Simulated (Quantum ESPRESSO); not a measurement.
# How uniaxial strain moves the moments of CrTe, part 2 of 2

Aim: follow moments and order energies of CrTe with uniaxial strain.

Quantum ESPRESSO 7.5; LDA with U = 2.8 eV on Cr d (ortho-atomic projectors); plane waves with GBRV 1.5 LDA potentials, no spin-orbit coupling.

So far, absolute magnetization (μB): step 2 (factor along z 0.94, ferro ++) 8.45; step 3 (antiferromagnetic, Kohn–Sham states 28, start moments [3.0 …) 7.96.

**4. Factor along z 0.94, no spin polarisation**

Input file pw.in:

```
&CONTROL
  calculation = 'scf'
  prefix = 'pwscf'
  outdir = './tmp'
  pseudo_dir = './pseudo'
  disk_io = 'nowf'
  tprnfor = .true.
  tstress = .true.
/
&SYSTEM
  ibrav = 0
  nat = 4
  ntyp = 2
  ecutwfc = 40
  ecutrho = 280
  nbnd = 28
  occupations = 'smearing'
  smearing = 'fd'
  degauss = 0.00367493
/
&ELECTRONS
  conv_thr = 8d-09
  electron_maxstep = 150
  mixing_beta = 0.3
/
ATOMIC_SPECIES
Cr     51.9961 cr_lda_v1.5.uspp.F.UPF
Te    127.6000 te_lda_v1.uspp.F.UPF
CELL_PARAMETERS bohr
   7.5229997021    0.0000000000    0.0000000000
  -3.7614998511    6.5151088548    0.0000000000
   0.0000000000    0.0000000000   11.0328636224
ATOMIC_POSITIONS crystal
Cr      0.0000000000    0.0000000000    0.0000000000
Cr      0.0000000000    0.0000000000    0.5000000000
Te      0.3333333333    0.6666666667    0.2500000000
Te      0.6666666667    0.3333333333    0.7500000000
K_POINTS automatic
6 6 6 0 0 0
HUBBARD {ortho-atomic}
U Cr-3d 2.8000
```

Launch:

```sh
$ OMP_NUM_THREADS=1 mpirun -n 2 pw.x -nk 2 -in pw.in > pw.out
```

What it wrote:

```text
     [... lines left out ...]
Program PWSCF v.7.5 starts
     [... lines left out ...]
     number of atoms/cell      =            4
     [... lines left out ...]
     number of electrons       =        40.00
     number of Kohn-Sham states=           28
     kinetic-energy cutoff     =      40.0000  Ry
     charge density cutoff     =     280.0000  Ry
     scf convergence threshold =      8.0E-09
     [... lines left out ...]
     24 Sym. Ops., with inversion, found (12 have fractional translation)
     [... lines left out ...]
     number of k points=    28  Fermi-Dirac smearing, width (Ry)=  0.0037
     [... lines left out ...]
     iteration # 20     ecut=    40.00 Ry     beta= 0.30
     [... lines left out ...]
     Tr[ns(  1)] =   4.86676
     [... lines left out ...]
     Tr[ns(  2)] =   4.86676
     [... lines left out ...]
     the Fermi energy is    11.0834 ev
!    total energy              =    -403.46207681 Ry
     estimated scf accuracy    <          7.8E-10 Ry
     smearing contrib. (-TS)   =      -0.00447511 Ry
     [... lines left out ...]
     convergence has been achieved in  20 iterations
     [... lines left out ...]
     Total force =     0.000000     Total SCF correction =     0.000000
     [... lines left out ...]
          total   stress  (Ry/bohr**3)                   (kbar)     P=      -63.37
     [... lines left out ...]
```

It took 29 s on 2 MPI ranks of Arm Neoverse V2, shared host; peak memory 0.32 GiB; 57 s of CPU time.

Read from the output:

```yaml
smearing_term_ts: 0.06089 eV
pressure: -6.337 GPa
final_state: non-magnetic (no spin polarisation)
```

**5. Factor along z 1.06, ferro ++**

pw.in: that of step 4 with these lines changed.

```diff
@@ -15,3 +15,3 @@
   ecutrho = 280
-  nbnd = 28
+  nbnd = 31
   occupations = 'smearing'
@@ -19,2 +19,5 @@
   degauss = 0.00367493
+  nspin = 2
+  starting_magnetization(1) = 0.2143
+  starting_magnetization(2) = 0
 /
@@ -31,3 +34,3 @@
   -3.7614998511    6.5151088548    0.0000000000
-   0.0000000000    0.0000000000   11.0328636224
+   0.0000000000    0.0000000000   12.4413142977
 ATOMIC_POSITIONS crystal
```

What it wrote:

```text
     [... lines left out ...]
Program PWSCF v.7.5 starts
     [... lines left out ...]
     number of atoms/cell      =            4
     [... lines left out ...]
     number of electrons       =        40.00
     number of Kohn-Sham states=           31
     kinetic-energy cutoff     =      40.0000  Ry
     charge density cutoff     =     280.0000  Ry
     scf convergence threshold =      8.0E-09
     [... lines left out ...]
     24 Sym. Ops., with inversion, found (12 have fractional translation)
     [... lines left out ...]
     number of k points=    28  Fermi-Dirac smearing, width (Ry)=  0.0037
     [... lines left out ...]
     iteration # 12     ecut=    40.00 Ry     beta= 0.30
     [... lines left out ...]
     Magnetic moment per site  (integrated on atomic sphere of radius R)
     atom   1 (R=0.293)  charge= 12.6610  magn=  3.8450
     atom   2 (R=0.293)  charge= 12.6610  magn=  3.8450
     atom   3 (R=0.293)  charge=  3.5793  magn= -0.1586
     atom   4 (R=0.293)  charge=  3.5793  magn= -0.1586
     [... lines left out ...]
     Tr[ns(  1)] (up, down, total) =   4.40114  0.25123  4.65236
     [... lines left out ...]
     Tr[ns(  2)] (up, down, total) =   4.40114  0.25123  4.65236
     [... lines left out ...]
     the Fermi energy is     9.8738 ev
!    total energy              =    -403.80892844 Ry
     estimated scf accuracy    <          2.1E-10 Ry
     smearing contrib. (-TS)   =      -0.00105846 Ry
     [... lines left out ...]
     total magnetization       =     8.00 Bohr mag/cell
     absolute magnetization    =     8.78 Bohr mag/cell
     convergence has been achieved in  12 iterations
     [... lines left out ...]
     Total force =     0.000000     Total SCF correction =     0.000000
     [... lines left out ...]
          total   stress  (Ry/bohr**3)                   (kbar)     P=        4.80
     [... lines left out ...]
```

It took 48 s on 2 MPI ranks; peak memory 0.31 GiB.

This step gave:

```
smearing term TS       : 0.01440 eV
pressure               : 0.4799 GPa
magnetization          : 8 μB
absolute magnetization : 8.784 μB
final state            : ferromagnetic
largest moment         : 3.845 μB
```

**6. What a mistake does**

One input was spoiled on purpose, to see how the program answers.

pw.in: that of step 5 with these lines changed.

```diff
@@ -11,3 +11,3 @@
   ibrav = 0
-  nat = 4
+  nat = 5
   ntyp = 2
@@ -25,3 +25,3 @@
   conv_thr = 8d-09
-  electron_maxstep = 150
+  electron_maxstep = 75
   mixing_beta = 0.3
@@ -31,6 +31,6 @@
 Te    127.6000 te_lda_v1.uspp.F.UPF
-CELL_PARAMETERS bohr
-   7.5229997021    0.0000000000    0.0000000000
-  -3.7614998511    6.5151088548    0.0000000000
-   0.0000000000    0.0000000000   12.4413142977
+CELL_PARAMETERS angstrom
+   3.9810000000    0.0000000000    0.0000000000
+  -1.9905000000    3.4476471325    0.0000000000
+   0.0000000000    0.0000000000    6.2110000000
 ATOMIC_POSITIONS crystal
```

What it wrote:

```text
     [... lines left out ...]
Program PWSCF v.7.5 starts
     Error in routine read_cards (5):
     wrong number of columns in ATOMIC_POSITIONS
 %%%%%%%%%%%%%%%%%%%%%%%%%%%%%%%%%%%%%%%%%%%%%%%%%%%%%%%%%%%%%%%%%%%%%%%%%%%%%%
     stopping ...
```

Run time: 0.51 s. Hardware: 2 MPI ranks; peak memory 0.05 GiB.

The input was rejected at the start.

The program's message: “read_cards (5): wrong number of columns in ATOMIC_POSITIONS”

The fault put into the input: a wrong number of atoms.

**7. The series**

The runs not shown differ from these in the moved quantity alone.

States, by row:

```tsv
c axis	ferro ++	antiferro +-	no spin polarisation
0.94	ferromagnetic	antiferromagnetic	non-magnetic
0.97	ferromagnetic	antiferromagnetic	non-magnetic
1	ferromagnetic	antiferromagnetic	non-magnetic
1.03	ferromagnetic	antiferromagnetic	non-magnetic
1.06	ferromagnetic	antiferromagnetic	non-magnetic
```

The largest site moment by c axis:

```tsv
c axis (factor)	ferro ++ (μB)	antiferro +- (μB)
0.9400	3.69	3.57
0.9700	3.74	3.62
1.0000	3.79	3.68
1.0300	3.82	3.73
1.0600	3.84	3.77
```

The energy less that of the parallel start by c axis; values in meV a seeded atom:

```tsv
c axis (factor)	antiferro +-	no spin polarisation
0.9400	133	2196
0.9700	163	2322
1.0000	187	2434
1.0300	206	2541
1.0600	218	2644
```

The energy over the lowest by c axis; values in meV an atom:

```tsv
c axis (factor)	ferro ++	antiferro +-	no spin polarisation
0.9400	82.5	149	1181
0.9700	39.4	121	1200
1.0000	12.3	106	1229
1.0300	0	103	1270
1.0600	0.943	110	1323
```

**8. Outcome**

| Property | Result |
| --- | --- |
| moment, parallel start | 3.69 to 3.84 μB |
| states met from these starts | antiferromagnetic and ferromagnetic |

**Reading.** The moment of the parallel start goes from 3.69 μB at 0.94 to 3.84 μB at 1.06. The net moment of the cell goes from 7.85 to 8 μB. The radius of the spheres follows the nearest distance, so part of the change of the site moments is the spheres'. The largest moment of the start antiferro +- lies between 3.57 and 3.77 μB. The start antiferro +- lies over the parallel one at every finished point, by 133 to 218 meV a seeded atom. Degenerate orbitals of a corrected shell are partly filled. Whether a state of lower symmetry lies under this one was not tested; under a U it often does.

[Logs and program files are shortened in this print: banners, set-up blocks, solver, clock and traceback lines can be left out without a mark of their own.]

[Logs are printed without paths, hosts, clocks, repeated set-up lines and the standing remarks that a program may print on its own settings, such as how far it seeks lower states.]

[Hosts, paths, dates, database ids (printed as entryN), source tags and the programs' standing remarks are cut or masked in the printed files.]

[Where a cell is said to come from a database of computed structures, the database is the Materials Project.]
